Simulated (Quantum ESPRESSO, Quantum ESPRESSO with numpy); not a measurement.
# Strain and the band edges of BeS, part 2 of 2

What does a small strain do to the gap and valleys of BeS? The cell was relaxed beforehand at this level; its volume lies 3.3 % under that of the starting entry.

Quantum ESPRESSO 7.5; DFT LDA, scalar-relativistic, plane waves, PseudoDojo norm-conserving pseudopotentials.

So far. Step 6 (Ground state of the strained cell: uniform, -1 %): The run ends at a pressure of 3.30 GPa. Step 8 (Ground state of the strained cell: along z, +1 %): The run ends at a pressure of -0.97 GPa.

The database entry behind the starting cell differs from later determinations by our own check (0.1 to 0.3 % short, probably kX units), so it need not match the best structure at ambient conditions.

## (10) Ground state of the strained cell: along z, -1 %

The same strain reversed: the difference of the two runs gives the linear term.

The cell differs from the one that the last finished run ended in (a 3.408 → 3.374 Å, b 3.408 → 3.374 Å, α 60.2 → 59.8°, β 60.2 → 59.8°, γ 59.7 → 60.3°).

File scf.in:

```
&control
   calculation = 'scf'
   prefix = 'x'
   outdir = './tmp'
   pseudo_dir = './pseudo'
   tprnfor = .true.
   tstress = .true.
/
&system
   ibrav = 0
   nat = 2
   ntyp = 2
   ecutwfc = 88.0
   occupations = 'fixed'
   nbnd = 7
/
&electrons
   conv_thr = 1.0d-10
   mixing_beta = 0.7
   electron_maxstep = 100
/
ATOMIC_SPECIES
 Be      9.0122  Be.upf
 S      32.0600  S.upf
CELL_PARAMETERS angstrom
     0.000000000    2.397874952    2.373896202
     2.397874952    0.000000000    2.373896202
     2.397874952    2.397874952    0.000000000
ATOMIC_POSITIONS crystal
 Be     0.000000000   0.000000000   0.000000000
 S      0.250000000   0.250000000   0.250000000
K_POINTS automatic
 6 6 6 0 0 0
```

On the command line:

```bash
OMP_NUM_THREADS=1 mpirun -n 4 pw.x -nk 4 -in scf.in > scf.out
```

Output:

```text
[banner, memory and clock lines left out]
Program PWSCF v.7.5

     Message from routine setup:
     using ibrav=0 with symmetry is DISCOURAGED, use correct ibrav instead

     G-vector sticks info

     bravais-lattice index     =            0
     lattice parameter (alat)  =       6.3763  a.u.
     unit-cell volume          =     184.2220 (a.u.)^3
     number of atoms/cell      =            2
     number of atomic types    =            2
     number of electrons       =        10.00
[...]
atom    2 type  2   force =     0.00000000   -0.00000000    0.00000000

     Total force =     0.000000     Total SCF correction =     0.000000

     Computing stress (Cartesian axis) and pressure

          total   stress  (Ry/bohr**3)                   (kbar)     P=       10.82
   0.00005111  -0.00000000  -0.00000000            7.52       -0.00       -0.00
  -0.00000000   0.00005111   0.00000000           -0.00        7.52        0.00
  -0.00000000   0.00000000   0.00011839           -0.00        0.00       17.42

     XML data file, charge density, pseudopotentials, collected wavefunctions
[key lines of the parts left out:]
!    total energy              =     -49.94211745 Ry
convergence has been achieved in   8 iterations
```

Run time: 3.5 s. Hardware: 4 MPI ranks of Arm Neoverse V2, shared host; peak memory 0.26 GiB; 14 s of CPU time.

The run ends at a pressure of 1.08 GPa.

## (11) Strained cell: along z, -1 %

File bands.in:

```
&control
  verbosity = 'high'
   calculation = 'bands'
   prefix = 'x'
   outdir = './tmp'
   pseudo_dir = './pseudo'
/
&system
  nbnd = 13
   ibrav = 0
   nat = 2
   ntyp = 2
   ecutwfc = 88.0
   occupations = 'fixed'
/
&electrons
  diago_full_acc = .true.
  diago_thr_init = 1.0d-9
   conv_thr = 1.0d-10
   mixing_beta = 0.7
   electron_maxstep = 100
/
ATOMIC_SPECIES
 Be      9.0122  Be.upf
 S      32.0600  S.upf
CELL_PARAMETERS angstrom
     0.000000000    2.397874952    2.373896202
     2.397874952    0.000000000    2.373896202
     2.397874952    2.397874952    0.000000000
ATOMIC_POSITIONS crystal
 Be     0.000000000   0.000000000   0.000000000
 S      0.250000000   0.250000000   0.250000000
K_POINTS crystal
 4
   0.000000000  0.500000000  0.500000000 1
   0.500000000  0.000000000  0.500000000 1
   0.500000000  0.500000000  0.000000000 1
   0.000000000  0.000000000  0.000000000 1
```

On the command line:

```bash
OMP_NUM_THREADS=1 mpirun -n 4 pw.x -nk 4 -in bands.in > bands.out
```

Output:

```text
[banner, memory and clock lines left out]
Program PWSCF v.7.5

     Atomic positions and unit cell read from directory:
     ./tmp/x.save/

     Message from routine setup:
     using ibrav=0 with symmetry is DISCOURAGED, use correct ibrav instead

     G-vector sticks info

     bravais-lattice index     =            0
     lattice parameter (alat)  =       6.3763  a.u.
     unit-cell volume          =     184.2220 (a.u.)^3
     number of atoms/cell      =            2
     number of atomic types    =            2
     number of electrons       =        10.00
[...]
18.7986  21.7193  22.0476  22.6579  22.7649

          k = 0.0000 0.7036 0.0000 (  2554 PWs)   bands (ev):

   -91.3690  -5.7689   0.5963   3.0746   3.0916   8.7143  10.6654  18.7336
    18.7986  21.7193  22.0476  22.6579  22.7649

          k = 0.0000 0.0000 0.7107 (  2570 PWs)   bands (ev):

   -91.3690  -5.7172   0.6684   2.9990   2.9990   8.6317  10.5709  18.7717
    18.7717  21.8519  22.0270  22.7163  22.7163

          k = 0.0000 0.0000 0.0000 (  2637 PWs)   bands (ev):

   -91.3691  -8.0853   5.8620   5.8620   5.9170  11.3762  11.3901  11.3901
    11.9118  18.4684  18.6866  20.8858  22.3022

     XML data file, pseudopotentials, collected wavefunctions
```

Elapsed: 1.2 s, on 4 MPI ranks; peak memory 0.26 GiB.

From the highest filled level of the list; bands 1 to 5 are filled. Levels at the listed points:

| k1 | k2 | k3 | band 3 (eV) | band 4 (eV) | band 5 (eV) | band 6 (eV) | band 7 (eV) | band 8 (eV) |
| --- | --- | --- | --- | --- | --- | --- | --- | --- |
| 0 | 0.5 | 0.5 | -5.321 | -2.842 | -2.825 | 2.797 | 4.748 | 12.82 |
| 0.5 | 0 | 0.5 | -5.321 | -2.842 | -2.825 | 2.797 | 4.748 | 12.82 |
| 0.5 | 0.5 | 0 | -5.249 | -2.918 | -2.918 | 2.715 | 4.654 | 12.85 |
| 0 | 0 | 0 | -0.055 | -0.055 | 0 | 5.459 | 5.473 | 5.473 |

## (12) Ground state of the strained cell: shear along [111], +1 %

A shear along [111] gives the trigonal potential and C44. The ions follow it, since the sublattices can shift against each other.

The cell differs from the one that the last finished run ended in (a 3.374 → 3.425 Å, b 3.374 → 3.425 Å, c 3.391 → 3.425 Å, α 59.8 → 58.7°, β 59.8 → 58.7°, γ 60.3 → 58.7°).

File relax.in:

```
&control
   calculation = 'relax'
   prefix = 'x'
   outdir = './tmp'
   pseudo_dir = './pseudo'
   tprnfor = .true.
   tstress = .true.
   forc_conv_thr = 1.5d-04
   etot_conv_thr = 1.0d-06
   nstep = 40
/
&system
   ibrav = 0
   nat = 2
   ntyp = 2
   ecutwfc = 88.0
   occupations = 'fixed'
   nbnd = 7
/
&electrons
   conv_thr = 1.0d-10
   mixing_beta = 0.7
   electron_maxstep = 100
/
&ions
/
ATOMIC_SPECIES
 Be      9.0122  Be.upf
 S      32.0600  S.upf
CELL_PARAMETERS angstrom
     0.047957499    2.421853702    2.421853702
     2.421853702    0.047957499    2.421853702
     2.421853702    2.421853702    0.047957499
ATOMIC_POSITIONS crystal
 Be     0.000000000   0.000000000   0.000000000
 S      0.250000000   0.250000000   0.250000000
K_POINTS automatic
 6 6 6 0 0 0
```

On the command line:

```bash
OMP_NUM_THREADS=1 mpirun -n 4 pw.x -nk 4 -in relax.in > relax.out
```

Output:

```text
[banner, memory and clock lines left out]
Program PWSCF v.7.5

     Message from routine setup:
     using ibrav=0 with symmetry is DISCOURAGED, use correct ibrav instead

     G-vector sticks info

     bravais-lattice index     =            0
     lattice parameter (alat)  =       6.4730  a.u.
     unit-cell volume          =     186.0273 (a.u.)^3
     number of atoms/cell      =            2
     number of atomic types    =            2
     number of electrons       =        10.00
[...]
Gradient error          =      4.3E-07 Ry/Bohr

     bfgs converged in   5 scf cycles and   4 bfgs steps
     (criteria: energy <  1.0E-06 Ry, force <  1.5E-04 Ry/Bohr)

     End of BFGS Geometry Optimization

     Final energy             =     -49.9415706758 Ry

     File ./tmp/x.bfgs deleted, as requested
Begin final coordinates

ATOMIC_POSITIONS (crystal)
Be               0.0011065738        0.0011065738        0.0011065738
S                0.2488934262        0.2488934262        0.2488934262
End final coordinates

     XML data file, charge density, pseudopotentials, collected wavefunctions
[key lines of the parts left out:]
!    total energy              =     -49.94157068 Ry
convergence has been achieved in   4 iterations
```

The job ended after 9.8 s (4 MPI ranks; peak memory 0.26 GiB).

The relaxation ends 0.7 meV an atom lower, with a largest force of 1.9e-5 eV/Å.

## (13) Strained cell: shear along [111], +1 %

Edit bands.in of step 11 so:

```diff
@@ -26,8 +26,8 @@
 CELL_PARAMETERS angstrom
-     0.000000000    2.397874952    2.373896202
-     2.397874952    0.000000000    2.373896202
-     2.397874952    2.397874952    0.000000000
+     0.047957499    2.421853702    2.421853702
+     2.421853702    0.047957499    2.421853702
+     2.421853702    2.421853702    0.047957499
 ATOMIC_POSITIONS crystal
- Be     0.000000000   0.000000000   0.000000000
- S      0.250000000   0.250000000   0.250000000
+ Be     0.001106574   0.001106574   0.001106574
+ S      0.248893426   0.248893426   0.248893426
 K_POINTS crystal
```

On the command line:

```bash
OMP_NUM_THREADS=1 mpirun -n 4 pw.x -nk 4 -in bands.in > bands.out
```

Output:

```text
[banner, memory and clock lines left out]
Program PWSCF v.7.5

     Atomic positions and unit cell read from directory:
     ./tmp/x.save/

     Message from routine setup:
     using ibrav=0 with symmetry is DISCOURAGED, use correct ibrav instead

     G-vector sticks info

     bravais-lattice index     =            0
     lattice parameter (alat)  =       6.4730  a.u.
     unit-cell volume          =     186.0273 (a.u.)^3
     number of atoms/cell      =            2
     number of atomic types    =            2
     number of electrons       =        10.00
[...]
18.5930  21.4826  21.8974  22.5253  22.5804

          k =-0.0071 0.7144-0.0071 (  2582 PWs)   bands (ev):

   -91.5155  -5.8359   0.5525   2.8458   3.1099   8.5790  10.5408  18.4928
    18.5930  21.4826  21.8974  22.5253  22.5804

          k =-0.0071-0.0071 0.7144 (  2582 PWs)   bands (ev):

   -91.5155  -5.8359   0.5525   2.8458   3.1099   8.5790  10.5408  18.4928
    18.5930  21.4826  21.8974  22.5253  22.5804

          k = 0.0000 0.0000 0.0000 (  2655 PWs)   bands (ev):

   -91.5156  -8.1351   5.5951   5.8494   5.8494  10.8893  11.4103  11.4103
    11.8363  18.4512  18.4512  20.6988  22.2044

     XML data file, pseudopotentials, collected wavefunctions
```

Run time: 1.2 s. Hardware: 4 MPI ranks; peak memory 0.26 GiB.

From the highest filled level of the list; bands 1 to 5 are filled. Levels at the listed points:

| k1 | k2 | k3 | band 3 (eV) | band 4 (eV) | band 5 (eV) | band 6 (eV) | band 7 (eV) | band 8 (eV) |
| --- | --- | --- | --- | --- | --- | --- | --- | --- |
| 0 | 0.5 | 0.5 | -5.297 | -3.003 | -2.74 | 2.73 | 4.691 | 12.64 |
| 0.5 | 0 | 0.5 | -5.297 | -3.003 | -2.74 | 2.73 | 4.691 | 12.64 |
| 0.5 | 0.5 | 0 | -5.297 | -3.003 | -2.74 | 2.73 | 4.691 | 12.64 |
| 0 | 0 | 0 | -0.2542 | 0 | 0 | 5.04 | 5.561 | 5.561 |

## (14) Ground state of the strained cell: shear along [111], -1 %

The same strain reversed: the difference of the two runs gives the linear term.

The cell differs from the one that the last finished run ended in (a 3.425 → 3.358 Å, b 3.425 → 3.358 Å, c 3.425 → 3.358 Å, α 58.7 → 61.3°, β 58.7 → 61.3°, γ 58.7 → 61.3°).

Edit relax.in of step 12 so:

```diff
@@ -30,5 +30,5 @@
 CELL_PARAMETERS angstrom
-     0.047957499    2.421853702    2.421853702
-     2.421853702    0.047957499    2.421853702
-     2.421853702    2.421853702    0.047957499
+    -0.047957499    2.373896202    2.373896202
+     2.373896202   -0.047957499    2.373896202
+     2.373896202    2.373896202   -0.047957499
 ATOMIC_POSITIONS crystal
```

On the command line:

```bash
OMP_NUM_THREADS=1 mpirun -n 4 pw.x -nk 4 -in relax.in > relax.out
```

Output:

```text
[banner, memory and clock lines left out]
Program PWSCF v.7.5

     Message from routine setup:
     using ibrav=0 with symmetry is DISCOURAGED, use correct ibrav instead

     G-vector sticks info

     bravais-lattice index     =            0
     lattice parameter (alat)  =       6.3448  a.u.
     unit-cell volume          =     186.0266 (a.u.)^3
     number of atoms/cell      =            2
     number of atomic types    =            2
     number of electrons       =        10.00
[...]
Gradient error          =      9.4E-06 Ry/Bohr

     bfgs converged in   5 scf cycles and   4 bfgs steps
     (criteria: energy <  1.0E-06 Ry, force <  1.5E-04 Ry/Bohr)

     End of BFGS Geometry Optimization

     Final energy             =     -49.9415677693 Ry

     File ./tmp/x.bfgs deleted, as requested
Begin final coordinates

ATOMIC_POSITIONS (crystal)
Be              -0.0012763557       -0.0012763557       -0.0012763557
S                0.2512763557        0.2512763557        0.2512763557
End final coordinates

     XML data file, charge density, pseudopotentials, collected wavefunctions
[key lines of the parts left out:]
!    total energy              =     -49.94156777 Ry
convergence has been achieved in   3 iterations
```

Wall time 9.5 s (4 MPI ranks); peak memory 0.26 GiB; 38 s of CPU time.

The relaxation ends 1.1 meV an atom lower, with a largest force of 4.2e-4 eV/Å.

## (15) Strained cell: shear along [111], -1 %

Edit bands.in of step 13 so:

```diff
@@ -26,8 +26,8 @@
 CELL_PARAMETERS angstrom
-     0.047957499    2.421853702    2.421853702
-     2.421853702    0.047957499    2.421853702
-     2.421853702    2.421853702    0.047957499
+    -0.047957499    2.373896202    2.373896202
+     2.373896202   -0.047957499    2.373896202
+     2.373896202    2.373896202   -0.047957499
 ATOMIC_POSITIONS crystal
- Be     0.001106574   0.001106574   0.001106574
- S      0.248893426   0.248893426   0.248893426
+ Be    -0.001276356  -0.001276356  -0.001276356
+ S      0.251276356   0.251276356   0.251276356
 K_POINTS crystal
```

On the command line:

```bash
OMP_NUM_THREADS=1 mpirun -n 4 pw.x -nk 4 -in bands.in > bands.out
```

Output:

```text
[banner, memory and clock lines left out]
Program PWSCF v.7.5

     Atomic positions and unit cell read from directory:
     ./tmp/x.save/

     Message from routine setup:
     using ibrav=0 with symmetry is DISCOURAGED, use correct ibrav instead

     G-vector sticks info

     bravais-lattice index     =            0
     lattice parameter (alat)  =       6.3448  a.u.
     unit-cell volume          =     186.0266 (a.u.)^3
     number of atoms/cell      =            2
     number of atomic types    =            2
     number of electrons       =        10.00
[...]
18.6155  21.4800  21.8943  22.5220  22.5889

          k = 0.0071 0.7002 0.0071 (  2590 PWs)   bands (ev):

   -91.5158  -5.8357   0.5530   2.8377   3.1184   8.5780  10.5418  18.4719
    18.6155  21.4800  21.8943  22.5220  22.5889

          k = 0.0071 0.0071 0.7002 (  2590 PWs)   bands (ev):

   -91.5158  -5.8357   0.5530   2.8377   3.1184   8.5780  10.5418  18.4719
    18.6155  21.4800  21.8943  22.5220  22.5889

          k = 0.0000 0.0000 0.0000 (  2631 PWs)   bands (ev):

   -91.5159  -8.1348   5.6854   5.6854   5.9230  11.1442  11.1442  11.2985
    11.9600  18.4513  18.4513  20.6991  22.2263

     XML data file, pseudopotentials, collected wavefunctions
```

Elapsed: 1.3 s, on 4 MPI ranks; peak memory 0.26 GiB.

From the highest filled level of the list; bands 1 to 5 are filled. Levels at the listed points:

| k1 | k2 | k3 | band 3 (eV) | band 4 (eV) | band 5 (eV) | band 6 (eV) | band 7 (eV) | band 8 (eV) |
| --- | --- | --- | --- | --- | --- | --- | --- | --- |
| 0 | 0.5 | 0.5 | -5.37 | -3.085 | -2.805 | 2.655 | 4.619 | 12.55 |
| 0.5 | 0 | 0.5 | -5.37 | -3.085 | -2.805 | 2.655 | 4.619 | 12.55 |
| 0.5 | 0.5 | 0 | -5.37 | -3.085 | -2.805 | 2.655 | 4.619 | 12.55 |
| 0 | 0 | 0 | -0.2376 | -0.2376 | 0 | 5.221 | 5.221 | 5.375 |

## (16) Deformation potentials

Levels of different cells share no zero. Differences between bands need none; single edges are taken against the potential at the nuclei and a deep semicore band.

This step: DFT LDA, scalar-relativistic, plane waves, PseudoDojo norm-conserving pseudopotentials (Quantum ESPRESSO with numpy post-processing).

This step gave:

```
bulk modulus                            : 102.6 GPa
conduction volume potential             : 4.977 eV, from the deepest semicore band
valence volume potential                : 2.715 eV, from the deepest semicore band
C11                                     : 168.9 GPa
C12                                     : 69.1 GPa
C44                                     : 87.2 GPa
shear deformation potential b           : -1.845 eV (Bir-Pikus, valence band at Γ)
shear deformation potential d           : -4.732 eV (Bir-Pikus, valence band at Γ)
Ξu of the X valleys                     : 8.149 eV, Herring-Vogt Xi_u of that conduction valley
effective acoustic potentials           : 7.42, 6.89 eV, electrons and holes, as the scattering model takes them: the volume part, with a shear part where a uniaxial potential or b and d were obtained; below cubic symmetry the r.m.s. over the strain directions that were run, each counted once
volume deformation potential of the gap : 2.263 eV, dE_gap/dlnV
pressure coefficient of the gap         : -22.1 meV/GPa
```

Central differences at +-0.01; hydro per unit volume strain; trig: xy = yz = xz; mean over a degenerate set; potential at the nuclei: smooth potential under a Gaussian of 0.2 Å, mean over atoms; neither reference gives absolute potentials. Deformation, by row:

| strain | band | point | kx (Å⁻¹) | ky (Å⁻¹) | kz (Å⁻¹) | dE/d(strain), from the electrostatic potential at the nuclei (eV) | the same from the deepest semicore band (eV) | lowest branch less the mean (eV) | highest branch less the mean (eV) |
| --- | --- | --- | --- | --- | --- | --- | --- | --- | --- |
| hydro | conduction | X | -1.31 | 0 | 0 | 3.209 | 4.977 | - | - |
| hydro | valence | Γ | 0 | 0 | 0 | 0.946 | 2.715 | 0 | 0 |
| zz | conduction | X | -1.31 | 0 | 0 | 0.491 | 2.257 | - | - |
| zz | conduction | X | 0 | 0 | -1.31 | 8.64 | 10.41 | - | - |
| zz | valence | Γ | 0 | 0 | 0 | 0.947 | 2.714 | -3.69 | 1.845 |
| trig | conduction | X | -1.31 | 0 | 0 | 0.047 | 0.038 | - | - |
| trig | valence | Γ | 0 | 0 | 0 | -0.001 | -0.01 | -16.39 | 8.197 |

One per cent more volume, by uniform scaling, moves the gap of 2.83 eV by +23 meV.

## (17) Results

* bulk modulus: 102.6 GPa
* conduction volume potential: 4.977 eV, from the deepest semicore band
* valence volume potential: 2.715 eV, from the deepest semicore band
* C11: 168.9 GPa
* C12: 69.1 GPa
* C44: 87.2 GPa
* shear deformation potential b: -1.845 eV (Bir-Pikus, valence band at Γ)
* shear deformation potential d: -4.732 eV (Bir-Pikus, valence band at Γ)
* Ξu of the X valleys: 8.149 eV, Herring-Vogt Xi_u of that conduction valley
* effective acoustic potentials: 7.42, 6.89 eV, electrons and holes, as the scattering model takes them: the volume part, with a shear part where a uniaxial potential or b and d were obtained; below cubic symmetry the r.m.s. over the strain directions that were run, each counted once
* volume deformation potential of the gap: 2.263 eV, dE_gap/dlnV
* pressure coefficient of the gap: -22.1 meV/GPa

What this shows: The gap changes by 2.26 eV per unit of uniform volume strain, and by -22 meV per GPa of hydrostatic pressure. Uniform shrinking of the cell narrows the gap. A stretch along a cube axis splits the equivalent conduction valleys, which repopulates them and changes the conductivity mass. Differences between bands need no reference. Shifts of a single edge depend on the reference, and neither one used here is absolute. Without spin–orbit coupling the valence top is threefold; the coupling would split off one band and change the heavy-hole masses.

[Launcher and loader lines and one remark on files are left out of these logs.]

[Logs are printed without paths, hosts, clocks, repeated set-up lines and the standing remarks that a program may print on its own settings, such as how far it seeks lower states.]

[Hosts, paths, dates, database ids (printed as entryN), source tags and the programs' standing remarks are cut or masked in the printed files.]
